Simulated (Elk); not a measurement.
**Collinear magnetic orders of NiI2 with Elk**

Wanted: the moments of NiI2 and the energy of each order that was tried.

Main program and level: Elk 11.2.3 (patched build); PBE with U = 6.00 eV on Ni d; all-electron APW+lo, Dirac cores, scalar-relativistic bands.

The database entry behind the starting cell differs from later determinations by our own check (an axis about 0.9 % short against later determinations), so it need not match the best structure at ambient conditions.

## Step 1: The structure

Symmetry: R-3m, No. 166, trigonal system. The conventional cell has a = 3.892 Å, b = 3.892 Å, c = 19.634 Å, α = 90.00°, β = 90.00°, γ = 120.00°. Nearest to Ni lie 6 I at 2.78 Å. Nearest to I lie 3 Ni at 2.78 Å. Farther neighbours and most contacts between anions are not listed.

As a file:

```cif
data_structure
_symmetry_space_group_name_H-M 'P 1'
_symmetry_Int_Tables_number 1
_cell_length_a 6.9197
_cell_length_b 6.9197
_cell_length_c 6.9197
_cell_angle_alpha 32.667
_cell_angle_beta 32.667
_cell_angle_gamma 32.667
_cell_volume 85.85
loop_
_atom_site_label
_atom_site_type_symbol
_atom_site_fract_x
_atom_site_fract_y
_atom_site_fract_z
_atom_site_occupancy
Ni1 Ni 0.00000 0.00000 0.00000 1
I2 I 0.25000 0.25000 0.25000 1
I3 I 0.75000 0.75000 0.75000 1
```

## Step 2: Start 1: ferro +

Parallel moments need no larger cell; this start tests for a ferromagnetic state only. A Hubbard U of customary size acts on the open shell; it was not fitted to this crystal.

Moments are seeded by fields in the spheres (the last three columns under atoms), set against the wanted direction and reduced each loop.

Input file elk.in:

```
tasks
  0

xctype
  20

rgkmax
  7.0

nempty
  8

swidth
  0.003675

reducebf
  0.6

epsengy
  1e-05

maxscl
  100

lmaxi
  3

spinpol
  .true.

sppath
  './'

avec
  3.67740703852 2.12315194353 12.36762757703
  -3.67740703852 2.12315194353 12.36762757703
  0.00000000000 -4.24630388725 12.36762757703

atoms
  2
  'Ni.in'
  1
  0.0000000000 0.0000000000 0.0000000000   0.000000 0.000000 -0.200000
  'I.in'
  2
  0.2500000000 0.2500000000 0.2500000000   0.000000 0.000000 0.000000
  0.7500000000 0.7500000000 0.7500000000   0.000000 0.000000 0.000000

ngridk
  10 10 10

dft+u
  1 1
  1 2 0.220496 0.000000
```

Launch:

```sh
$ OMP_NUM_THREADS=16 elk
```

Numbers of over 12 decimals in the logs are rounded to 6 here.

What it wrote:

```text
Warning(init1): few empty states an atom for a second variation :    8.000000000
 they are its basis, with spin, DFT+U, afieldc (12 by default), in Hartree-Fock and RDMFT; 30 and more for pressures
Warning(linengy): could not find 2 linearisation energies in s.c. loop 7
Warning(gndstate): core states of species 1 leak from the muffin-tin :   0.2663178939E-03
Warning(gndstate): core states of species 2 leak from the muffin-tin :   0.2004516609E-03
Warning(gndstate): forces or DFT+U at lmaxo under 8 : 6
  [figures from our tests cut]: type lmaxo 8 and lmaxapw 10

--- INFO.OUT ---
┌─────────────────────────┐
│ Elk code version 11.2.3 │
└─────────────────────────┘

All units are atomic (Hartree, Bohr, etc.)

┌─────────────────────────────────────────────────┐
│ Ground-state run starting from atomic densities │
└─────────────────────────────────────────────────┘

Lattice vectors :
   3.677407039       2.123151944       12.36762758
  -3.677407039       2.123151944       12.36762758
   0.000000000      -4.246303887       12.36762758

Reciprocal lattice vectors :
  0.8542956003      0.4932277948      0.1693449362
 -0.8542956003      0.4932277948      0.1693449362
 -0.8876641796E-18 -0.9864555896      0.1693449361

Unit cell volume      :    579.3759024
Brillouin zone volume :   0.4281334664

Muffin-tin inner radius fraction :   0.1000000000E-01

Nuclei treated as point charges

Species : 1 (Ni)
 parameters loaded from : Ni.in
 name : nickel
 nuclear charge    :   -28.00000000
 electronic charge :    28.00000000
 atomic mass :    106991.5231
 muffin-tin radius :    2.400000000
 number of radial points in muffin-tin :    993
 inner part over the whole radius :   0.9944305101E-02
 number on inner part of muffin-tin    :    701
 approximate nuclear radius :   0.7325707712E-04
 number of mesh points to nuclear radius :    335
 atomic positions (lattice), magnetic fields (Cartesian) :
  1 :   0.00000000  0.00000000  0.00000000    0.00000000  0.00000000 -0.20000000

Species : 2 (I)
 parameters loaded from : I.in
 name : iodine
 nuclear charge    :   -53.00000000
 electronic charge :    53.00000000
 atomic mass :    231332.6972
 muffin-tin radius :    2.600000000
 number of radial points in muffin-tin :   1193
 inner part over the whole radius :   0.9964907323E-02
 number on inner part of muffin-tin    :    851
 approximate nuclear radius :   0.9002358621E-04
 number of mesh points to nuclear radius :    431
 atomic positions (lattice), magnetic fields (Cartesian) :
  1 :   0.25000000  0.25000000  0.25000000    0.00000000  0.00000000  0.00000000
  2 :  -0.25000000 -0.25000000 -0.25000000    0.00000000  0.00000000  0.00000000

Total number of atoms per unit cell :    3
Total muffin-tin volume :    205.1501891
 ratio of muffin-tin to unit cell volume :   0.3540882322

Spin treatment :
 spin-polarised
 global magnetic field (Cartesian) :    0.000000000       0.000000000       0.000000000
 collinear magnetisation in z-direction

Number of Bravais lattice symmetries :   12
Number of crystal symmetries         :   12
Crystal has inversion symmetry
Real symmetric eigensolver will be used

k-point grid :     10    10    10
k-point offset :    0.000000000       0.000000000       0.000000000
k-point set is reduced with full crystal symmetry group
Total number of k-points :      116

Muffin-tin radius times maximum |G+k| :    7.000000000
 using average radius
Maximum |G+k| for APW functions       :    2.763157895
Maximum (1/2)|G+k|²                   :    3.817520776
Maximum |G| for potential and density :    12.00000000
Constant for pseudocharge density :    8
 order of it for each species :   15  15
 order of it for pair densities of each species (exact exchange by exxq0 0: 15) :    8  10
Radial integration step length :    1

G-vector grid sizes :     50    50    50
Number of G-vectors :    16775

Maximum angular momentum used for
 APW functions            :    8
 outer part of muffin-tin :    6
 inner part of muffin-tin :    3

Total nuclear charge    :   -134.0000000
Total core charge       :    84.00000000
Total valence charge    :    50.00000000
Total excess charge     :    0.000000000
Total electronic charge :    134.0000000

Effective Wigner radius, rₛ :    1.010622602

Number of empty states         :     24
Total number of valence states :    100
Total number of core states    :     84

Third-order local-orbitals added for an l without core states : T
Total number of local-orbitals :     52

Exchange-correlation functional :     20     0     0
 Perdew-Burke-Ernzerhof, Phys. Rev. Lett. 77, 3865 (1996)
 gradient requirement :    1
 generalised gradient approximation (GGA)

DFT+U calculation
 fully localised limit (FLL)
 see Phys. Rev. B 52, R5467 (1995)
 species : 1 (Ni), l = 2, U =   0.22049600, J =   0.00000000

Smearing type :    3
 Fermi-Dirac
Smearing width :   0.3675000000E-02
Effective electronic temperature (K) :    1160.473216

Mixing type :    3
 Broyden mixing, J. Phys. A: Math. Gen. 17, L317 (1984)

Kohn-Sham potential initialised from atomic data

┌──────────────────────────────┐
│ Self-consistent loop started │
└──────────────────────────────┘

┌─────────────────┐
│ Loop number : 1 │
└─────────────────┘

Energies :
 Fermi                       :     0.19886078790931E-01
 sum of occupied eigenvalues :     -9569.4593074373
 electron kinetic            :      16641.341506122
 core electron kinetic       :      16098.598351626
 Coulomb                     :     -31973.286372795
 Coulomb potential           :     -25625.236177453
 nuclear-nuclear             :     -1496.3058210878
 electron-nuclear            :     -35356.303395064
 Hartree                     :      4879.3228433566
 Madelung                    :     -19160.668284068
 xc potential                :     -585.52481531050
 xc effective B-field        :    -0.12366320792302E-01
 external B-field            :      0.000000
 exchange                    :     -420.53845235442
 correlation                 :     -7.082172
 DFT+U                       :     0.912248
 electron entropic           :    -0.39081027396017E-02
 total energy                :     -15758.657151185
 (external B-field energy excluded from total)

Density of states at Fermi energy :    90.50971887
 (states/Hartree/unit cell)

Estimated indirect band gap :   0.1082128182E-03
 from k-point 112 to k-point 70
Estimated direct band gap   :   0.2303391836E-02
 at k-point 73

Charges :
 core                        :    84.00000000
 valence                     :    50.00000000
 interstitial                :    5.151337959
 muffin-tins (core leakage)
  species : 1 (Ni)
   atom 1                    :    27.81992392     (  0.2569412072E-03)
  species : 2 (I)
   atom 1                    :    50.51436906     (  0.2023069913E-03)
   atom 2                    :    50.51436906     (  0.2023069913E-03)
 total in muffin-tins        :    128.8486620
 total calculated charge     :    133.9984321
 total charge                :    134.0000000
 error                       :   0.1567901794E-02

Moments :
 interstitial                :   0.1077419665
 muffin-tins
  species : 1 (Ni)
   atom 1                    :   0.6202820878
  species : 2 (I)
   atom 1                    :   0.1621269014
   atom 2                    :   0.1621269014
 total in muffin-tins        :   0.9445358907
 total moment                :    1.052277857

┌─────────────────┐
│ Loop number : 2 │
└─────────────────┘

Energies :
 Fermi                       :     0.11634697187322E-01
 sum of occupied eigenvalues :     -9570.0445959649
 electron kinetic            :      16643.273769205
 core electron kinetic       :      16098.533507629
 Coulomb                     :     -31975.514757390
 Coulomb potential           :     -25621.505983705
 nuclear-nuclear             :     -1496.3058210878
 electron-nuclear            :     -35364.541948108
 Hartree                     :      4885.3330118060
 Madelung                    :     -19164.761765537
 xc potential                :     -591.78909919044
 xc effective B-field        :    -0.47495677922463E-02
 external B-field            :      0.000000
 exchange                    :     -420.88296765535
 correlation                 :     -7.086507
 DFT+U                       :     0.977300
 electron entropic           :    -0.39390880290855E-02
 total energy                :     -15759.237101706
 (external B-field energy excluded from total)

Density of states at Fermi energy :    90.23640489
 (states/Hartree/unit cell)

Estimated indirect band gap :   0.9836011485E-04
 from k-point 65 to k-point 86
Estimated direct band gap   :   0.1401843053E-02
 at k-point 80

Charges :
 core                        :    84.00000000
 valence                     :    50.00000000
 interstitial                :    5.021873856
 muffin-tins (core leakage)
  species : 1 (Ni)
   atom 1                    :    28.15338682     (  0.2586024307E-03)
  species : 2 (I)
   atom 1                    :    50.41236966     (  0.2021391543E-03)
   atom 2                    :    50.41236966     (  0.2021391543E-03)
 total in muffin-tins        :    128.9781261
 total calculated charge     :    133.9983741
 total charge                :    134.0000000
 error                       :   0.1625858716E-02

Moments :
 interstitial                :   0.9911391753E-01
 muffin-tins
  species : 1 (Ni)
   atom 1                    :   0.3487193207
  species : 2 (I)
   atom 1                    :   0.1444587532
   atom 2                    :   0.1444587532
 total in muffin-tins        :   0.6376368271
 total moment                :   0.7367507447

RMS change in Kohn-Sham potential (target) :    3.244995889     (  0.1000000000E-05)
Absolute change in total energy (target)   :   0.5799505212     (  0.1000000000E-04)

[... loops 3 to 30 left out ...]

┌──────────────────┐
│ Loop number : 31 │
└──────────────────┘

Energies :
 Fermi                       :     0.178088
 sum of occupied eigenvalues :     -9552.0033078005
 electron kinetic            :      16635.452146661
 core electron kinetic       :      16097.847209224
 Coulomb                     :     -31968.202521153
 Coulomb potential           :     -25630.476447409
 nuclear-nuclear             :     -1496.3058210878
 electron-nuclear            :     -35340.510424856
 Hartree                     :      4868.6137247904
 Madelung                    :     -19152.964297449
 xc potential                :     -556.88849398654
 xc effective B-field        :    -0.90513108518068E-01
 external B-field            :      0.000000
 exchange                    :     -419.89262027637
 correlation                 :     -7.064897
 DFT+U                       :     0.830097
 electron entropic           :    -0.74961968227620E-05
 total energy                :     -15758.877802091
 (external B-field energy excluded from total)

Density of states at Fermi energy :   0.5904408553E-01
 (states/Hartree/unit cell)

Estimated indirect band gap :   0.5092991834E-01
 from k-point 103 to k-point 21
Estimated direct band gap   :   0.5917167430E-01
 at k-point 22

Charges :
 core                        :    84.00000000
 valence                     :    50.00000000
 interstitial                :    5.244651551
 muffin-tins (core leakage)
  species : 1 (Ni)
   atom 1                    :    26.82795388     (  0.2663178645E-03)
  species : 2 (I)
   atom 1                    :    50.96369728     (  0.2004516601E-03)
   atom 2                    :    50.96369728     (  0.2004516601E-03)
 total in muffin-tins        :    128.7553484
 total calculated charge     :    133.9984876
 total charge                :    134.0000000
 error                       :   0.1512409489E-02

Moments :
 interstitial                :  -0.1204778065
 muffin-tins
  species : 1 (Ni)
   atom 1                    :   -1.591116008
  species : 2 (I)
   atom 1                    :  -0.1440498873
   atom 2                    :  -0.1440498873
 total in muffin-tins        :   -1.879215783
 total moment                :   -1.999693589

RMS change in Kohn-Sham potential (target) :   0.5953024792E-06 (  0.1000000000E-05)
Absolute change in total energy (target)   :   0.5365349352E-05 (  0.1000000000E-04)

Convergence targets achieved

┌──────────────────┐
│ Loop number : 32 │
└──────────────────┘

Energies :
 Fermi                       :     0.178088
 sum of occupied eigenvalues :     -9552.0033094951
 electron kinetic            :      16635.452145498
 core electron kinetic       :      16097.847209307
 Coulomb                     :     -31968.202519442
 Coulomb potential           :     -25630.476454003
 nuclear-nuclear             :     -1496.3058210878
 electron-nuclear            :     -35340.510414843
 Hartree                     :      4868.6137164880
 Madelung                    :     -19152.964292441
 xc potential                :     -556.88848786357
 xc effective B-field        :    -0.90513108453718E-01
 external B-field            :      0.000000
 exchange                    :     -419.89261986234
 correlation                 :     -7.064897
 DFT+U                       :     0.830097
 electron entropic           :    -0.74961678230470E-05
 total energy                :     -15758.877801178
 (external B-field energy excluded from total)

Density of states at Fermi energy :   0.5904385138E-01
 (states/Hartree/unit cell)

Estimated indirect band gap :   0.5092993894E-01
 from k-point 103 to k-point 21
Estimated direct band gap   :   0.5917168804E-01
 at k-point 22

Charges :
 core                        :    84.00000000
 valence                     :    50.00000000
 interstitial                :    5.244651527
 muffin-tins (core leakage)
  species : 1 (Ni)
   atom 1                    :    26.82795341     (  0.2663178939E-03)
  species : 2 (I)
   atom 1                    :    50.96369753     (  0.2004516609E-03)
   atom 2                    :    50.96369753     (  0.2004516609E-03)
 total in muffin-tins        :    128.7553485
 total calculated charge     :    133.9984876
 total charge                :    134.0000000
 error                       :   0.1512409060E-02

Moments :
 interstitial                :  -0.1204777580
 muffin-tins
  species : 1 (Ni)
   atom 1                    :   -1.591115935
  species : 2 (I)
   atom 1                    :  -0.1440499480
   atom 2                    :  -0.1440499480
 total in muffin-tins        :   -1.879215831
 total moment                :   -1.999693589

┌──────────────────────────────┐
│ Self-consistent loop stopped │
└──────────────────────────────┘

Warning : core states of species 1 leak from the muffin-tin :   0.2663178939E-03

Warning : core states of species 2 leak from the muffin-tin :   0.2004516609E-03

Warning : forces or DFT+U at lmaxo under 8 : 6

Wrote STATE.OUT
```

Run time: 5 min. Hardware: 16 threads of Arm Neoverse V2, shared host; peak memory 1.6 GiB.

Spin moment in the muffin-tin sphere by atom:

| atom | spin moment in the muffin-tin sphere (μB) |
| --- | --- |
| Ni1 | -1.59 |
| I2 | -0.14 |
| I3 | -0.14 |

Numbers from this step:

| Property | Result |
| --- | --- |
| density of states at the Fermi level | 0.002170 states/eV/cell |
| moment between the spheres | -0.1205 μB |
| magnetization | -2.000 μB |
| final state | ferromagnetic |

The seeded moments ended reversed as a whole, which leaves the pattern as it was.

After 32 cycles the largest moment stands at 1.59 μB.

(Continued in part 2 of 2.)

[Logs and program files are shortened in this print: banners, set-up blocks, solver, clock and traceback lines can be left out without a mark of their own.]

[Logs are printed without paths, hosts, clocks, repeated set-up lines and the standing remarks that a program may print on its own settings, such as how far it seeks lower states.]

[Hosts, paths, dates, database ids (printed as entryN), source tags and the programs' standing remarks are cut or masked in the printed files.]

[Where a cell is said to come from a database of computed structures, the database is the Materials Project.]
